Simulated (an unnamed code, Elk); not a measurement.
# Energy-loss spectra of ScF (model structure) at finite momentum

What would EELS show for ScF (model structure) at finite q? The cell was made here by substitution or stacking, whether or not such a phase is known. It was built so: All Cl replaced by F and Y replaced by Sc in the R-3m structure of YCl. The cell is first relaxed with the unnamed code.

Program: Elk 11.2.3 (patched build). Level of theory: DFT, PBE, all-electron APW+lo, Dirac cores, scalar-relativistic bands, RPA, finite momentum transfer. Results are calculated unless marked as measured.

## (1) The structure

The structure is trigonal, space group R-3m (No. 166). Conventional cell: a = 3.001 Å, b = 3.001 Å, c = 22.011 Å, α = 90.00°, β = 90.00°, γ = 120.00°. Sc has 3 F at 2.20 Å nearest. Nearest to F lie 3 Sc at 2.20 Å. All Cl replaced by F and Y replaced by Sc in the R-3m structure of YCl. Farther neighbours and most contacts between anions are not listed.

## (2) Relaxation

Spectra hang on bond lengths, so the cell is first brought to its minimum.

This step: DFT, PBE, plane-wave PAW, default files, scalar-relativistic, relaxation (unnamed code).

File input.yaml:

```yaml
crystal:
  lattice:
    - [1.5002774827, 0.8661856085, 7.33685788]
    - [-1.5002774827, 0.8661856085, 7.33685788]
    - [0.0, -1.7323712169, 7.33685788]
  atoms:
    - { symbol: Sc, position: [0.78317, 0.78317, 0.78317] }
    - { symbol: Sc, position: [0.21683, 0.21683, 0.21683] }
    - { symbol: F, position: [0.6117, 0.6117, 0.6117] }
    - { symbol: F, position: [0.3883, 0.3883, 0.3883] }
kpoints:
  mp_grid: { grid: [9, 9, 9] }
scf:
  occupations: { method: fermi_dirac, width: 0.05 }
hamiltonian:
  xc: pbe
output:
  forces: true
  stress: true
relax:
  f_tol: 0.02
  max_steps: 50
  cell: {}
```

Started as:

```sh
$ dft run input.yaml --threads 2 --pin off --max-ram 5120MiB --backend cpu --events-out ev --progress --plain --runs-dir out
```

Numbers of over 12 decimals in the logs are rounded to 6 here.

What it wrote:

```text
[...]
cell:  # Å, volume = 68.7983 Å³
    - [1.658486, 0.957527, 7.220442]
    - [-1.658486, 0.957527, 7.220442]
    - [0, -1.915054, 7.220442]
  atoms:
    - { symbol: Sc, position: [0.774491, 0.774491, 0.774491] }
    - { symbol: Sc, position: [0.225509, 0.225509, 0.225509] }
    - { symbol: F, position: [0.608730, 0.608730, 0.608730] }
    - { symbol: F, position: [0.391270, 0.391270, 0.391270] }
[key lines of the parts left out:]
SCF converged after 5 iterations
Free energy (F): -5892.668306 eV
Fermi energy:    8.473166 eV
P = ⅓ Tr σ = 0.0082 GPa (0.082 kbar)
```

Run time: 38 s. Hardware: 2 threads of Intel Xeon Platinum 8488C (Sapphire Rapids), shared host; peak memory 0.48 GiB.

Step by step:

| step | energy less that of the first step (eV) | largest force component (eV/Å) | pressure (GPa) | volume (Å³) |
| --- | --- | --- | --- | --- |
| 1 | 0.0000 | 3.3570 | 14.70 | 57.21 |
| 2 | -0.9380 | 0.4801 | 3.17 | 64.91 |
| 3 | -1.0360 | 0.3141 | 1.46 | 67.25 |
| 4 | -1.0759 | 0.0905 | 0.62 | 66.93 |
| 5 | -1.0819 | 0.0387 | 0.33 | 66.36 |
| 6 | -1.0812 | 0.0633 | -0.59 | 66.60 |
| 7 | -1.0824 | 0.0108 | 0.01 | 66.39 |
| 8 | -1.0835 | 0.0049 | 0.00 | 66.08 |
| 9* | -1.1695 | 0.0014 | 1.94 | 66.08 |
| 10 | -1.1803 | 0.0163 | 0.31 | 67.85 |
| 11 | -1.1793 | 0.0030 | 0.02 | 68.36 |
| 12 | -1.1786 | 0.0021 | -0.01 | 68.60 |
| 13* | -1.1860 | 0.0024 | 0.04 | 68.60 |
| 14 | -1.1856 | 0.0027 | 0.00 | 68.80 |
| 15* | -1.1861 | 0.0027 | 0.01 | 68.80 |

Relaxation steps marked * repeat the geometry before them on a plane-wave basis chosen anew for their cell, so energy and pressure can jump there. Relaxation step 6 was tried and not accepted.

Forces are held to the 12 operations that the run works with; a distortion that breaks them can't arise in this run.

| conventional cell, symmetrised | before | after | change |
| --- | --- | --- | --- |
| a (Å) | 3.001 | 3.317 | +10.5 % |
| b (Å) | 3.001 | 3.317 | +10.5 % |
| c (Å) | 22.011 | 21.661 | -1.6 % |
| volume (Å³/atom) | 14.30 | 17.20 | +20.3 % |

The atoms that moved most (Å, as changes of fractional coordinates times the final cell):

| atom | dx | dy | dz | length |
| --- | --- | --- | --- | --- |
| Sc1 | 0.000 | 0.000 | -0.188 | 0.188 |
| Sc2 | 0.000 | 0.000 | 0.188 | 0.188 |
| F4 | 0.000 | 0.000 | 0.064 | 0.064 |
| F3 | 0.000 | 0.000 | -0.064 | 0.064 |

Final coordinates:

```xyz
4
Lattice="1.6585 0.9575 7.2204 -1.6585 0.9575 7.2204 0.0000 -1.9151 7.2204" Properties=species:S:1:pos:R:3 pbc="T T T"
Sc    0.0000    0.0000   16.7765
Sc    0.0000    0.0000    4.8848
F     0.0000    0.0000   13.1859
F     0.0000    0.0000    8.4754
```

The relaxation ends with a largest force component of 0.0027 eV/Å and a pressure of 0.01 GPa.

## (3) Ground state

First the ground state: is it a metal or has it a gap?

This step: DFT, PBE, all-electron APW+lo, Dirac cores, scalar-relativistic bands, ground state (Elk 11.2.3 (patched build)).

File elk.in:

```
tasks
  0
  120

xctype
  20

nempty
  8

lorbcnd
  .true.

rgkmax
  7.0

swidth
  0.0018375

maxscl
  100

epsengy
  1e-05

sppath
  './'

avec
  3.134083709129 1.809464073160 13.644657173117
  -3.134083709129 1.809464073160 13.644657173117
  0.000000000000 -3.618928146226 13.644657173130

atoms
  2
  'Sc.in'
  2
  0.774490986300 0.774490986300 0.774490986300   0.000 0.000 0.000
  0.225509013700 0.225509013700 0.225509013700   0.000 0.000 0.000
  'F.in'
  2
  0.608730220500 0.608730220500 0.608730220500   0.000 0.000 0.000
  0.391269779500 0.391269779500 0.391269779500   0.000 0.000 0.000

ngridk
  7 7 7

vkloff
  0.2500 0.5000 0.6250
```

Started as:

```sh
$ OMP_NUM_THREADS=2 elk
```

What it wrote:

```text
┌─────────────────────────┐
│ Elk code version 11.2.3 │
└─────────────────────────┘

All units are atomic (Hartree, Bohr, etc.)

┌─────────────────────────────────────────────────┐
│ Ground-state run starting from atomic densities │
└─────────────────────────────────────────────────┘

Lattice vectors :
   3.134083709       1.809464073       13.64465717
  -3.134083709       1.809464073       13.64465717
   0.000000000      -3.618928146       13.64465717

Reciprocal lattice vectors :
   1.002395898      0.5787335415      0.1534956193
[...]
valence                     :    36.00000000
 interstitial                :    4.668710037
 muffin-tins (core leakage)
  species : 1 (Sc)
[...]
species : 2 (F)
   atom 1                    :    8.817700137     ( -0.2897945661E-06)
   atom 2                    :    8.817700137     ( -0.2897945661E-06)
 total in muffin-tins        :    55.33128996
 total calculated charge     :    59.99872829
 total charge                :    60.00000000
 error                       :   0.1271713200E-02

┌──────────────────────────────┐
│ Self-consistent loop stopped │
└──────────────────────────────┘

Wrote STATE.OUT
[key lines of the parts left out:]
total energy                :     -1728.4331916943
```

This step gave:

| Property | Result |
| --- | --- |
| total energy | -1728 Ha |
| Fermi energy | 5.192 eV |
| DOS at the Fermi level | 6.666 states/eV/cell |

There are states at the Fermi level within the smearing, so the occupations stay smeared.

## (4) Loss at finite momentum

At finite momentum transfer the loss function −Im 1/ε shows plasmons and single-particle transitions.

This step: DFT, PBE, all-electron APW+lo, Dirac cores, scalar-relativistic bands, RPA, finite momentum transfer (Elk 11.2.3 (patched build)).

elk.in, as its differences from that of step 3:

```diff
@@ -1,4 +1,12 @@
 tasks
-  0
-  120
+  320
+
+fxctype
+  1
+
+gmaxrf
+  1.5
+
+vecql
+  0.142857142857 0.000000000000 0.000000000000
 
@@ -17,9 +25,7 @@
 swidth
-  0.0018375
+  0.0036749
 
-maxscl
-  100
-
-epsengy
-  1e-05
+wplot
+  400 100 0
+  0.0 1.10248
```

Started as:

```sh
$ OMP_NUM_THREADS=2 elk
```

What it wrote:

```text
┌─────────────────────────────────┐
│ Elk code version 11.2.3 started │
└─────────────────────────────────┘

Info(readinput): the functional depends on the density's gradient
 muffin-tin radial points multiplied by    2.00000
 (not where nrmtscf is given)

┌────────────────────┐
│ Current task : 320 │
└────────────────────┘
Info(checkmt): changed muffin-tin radius of species 1 (Sc) from   2.4000 to   2.2393
Info(checkmt): changed muffin-tin radius of species 2 (F) from   2.0000 to   1.8661

Info(findsymcrys): atomic basis shift (lattice) :
  0.5000000000      0.5000000000      0.5000000000
See GEOMETRY.OUT for new atomic positions

Info(tddftlr):
 Dielectric tensor written to EPSILON_TDDFT.OUT
 Inverse written to EPSINV_TDDFT.OUT
 q-vector (lattice coordinates) :
  0.1428571429       0.000000000       0.000000000
 q-vector length :   0.1668000730

┌──────────────────┐
│ Elk code stopped │
└──────────────────┘
```

This step gave:

- centre of weight of the strongest loss peak in the window: 12.89 eV

The loss function −Im 1/ε(q,E), q = 0.32 Å⁻¹ has structure finer than the step of the table below, so its rows give means over 0.5 eV, whole bins alone (the curve runs from 0.075 to 24 eV). Peaks (eV: height): 0.97: 0.340, 6.60: 0.852, 12.90: 1.52.

|q| = 0.32 Å⁻¹. The momentum lies along (0.86, 0.50, 0.13); shown as far as the bands summed reach, 24 eV; sum at mesh points, not converged in k. The loss function −Im 1/ε(q,E), q = 0.32 Å⁻¹ by energy loss; means over each step:

| energy loss (eV) | loss function −Im 1/ε(q,E), q = 0.32 Å⁻¹ |
| --- | --- |
| 0.5 | 0.0452 |
| 1.0 | 0.208 |
| 1.5 | 0.0609 |
| 2.0 | 0.0756 |
| 2.5 | 0.117 |
| 3.0 | 0.129 |
| 3.5 | 0.207 |
| 4.0 | 0.204 |
| 4.5 | 0.243 |
| 5.0 | 0.265 |
| 5.5 | 0.350 |
| 6.0 | 0.441 |
| 6.5 | 0.608 |
| 7.0 | 0.299 |
| 7.5 | 0.336 |
| 8.0 | 0.333 |
| 8.5 | 0.271 |
| 9.0 | 0.292 |
| 9.5 | 0.283 |
| 10.0 | 0.299 |
| 10.5 | 0.427 |
| 11.0 | 0.439 |
| 11.5 | 0.625 |
| 12.0 | 0.965 |
| 12.5 | 1.37 |
| 13.0 | 1.48 |
| 13.5 | 1.24 |
| 14.0 | 0.794 |
| 14.5 | 0.754 |
| 15.0 | 0.690 |
| 15.5 | 0.695 |
| 16.0 | 0.620 |
| 16.5 | 0.624 |
| 17.0 | 0.577 |
| 17.5 | 0.550 |
| 18.0 | 0.578 |
| 18.5 | 0.561 |
| 19.0 | 0.585 |
| 19.5 | 0.529 |
| 20.0 | 0.387 |
| 20.5 | 0.307 |
| 21.0 | 0.351 |
| 21.5 | 0.341 |
| 22.0 | 0.358 |
| 22.5 | 0.410 |
| 23.0 | 0.460 |
| 23.5 | 0.493 |

## (5) Results

| Quantity | Value |
| --- | --- |
| centre of weight of the strongest loss peak in the window (loss at finite momentum, q = 0.32 per Å) | 12.9 eV |

At q = 0.32 Å⁻¹ the loss function has distinct maxima near 6.0 eV, 6.6 eV, 12.9 eV and 19.3 eV. Heights and fine structure depend on the k-mesh and the broadening typed. The window ends at 24 eV, and stronger loss can lie above it. Besides steps told in other documents, this task had 3 runs with a known fault of program or setting; those not told in a step above aren't shown.

[Machine, clock and banner lines and Python warnings are left out of the logs.]

[Logs are printed without paths, hosts, clocks, repeated set-up lines and the standing remarks that a program may print on its own settings, such as how far it seeks lower states.]

[Hosts, paths, dates, database ids (printed as entryN), source tags and the programs' standing remarks are cut or masked in the printed files.]
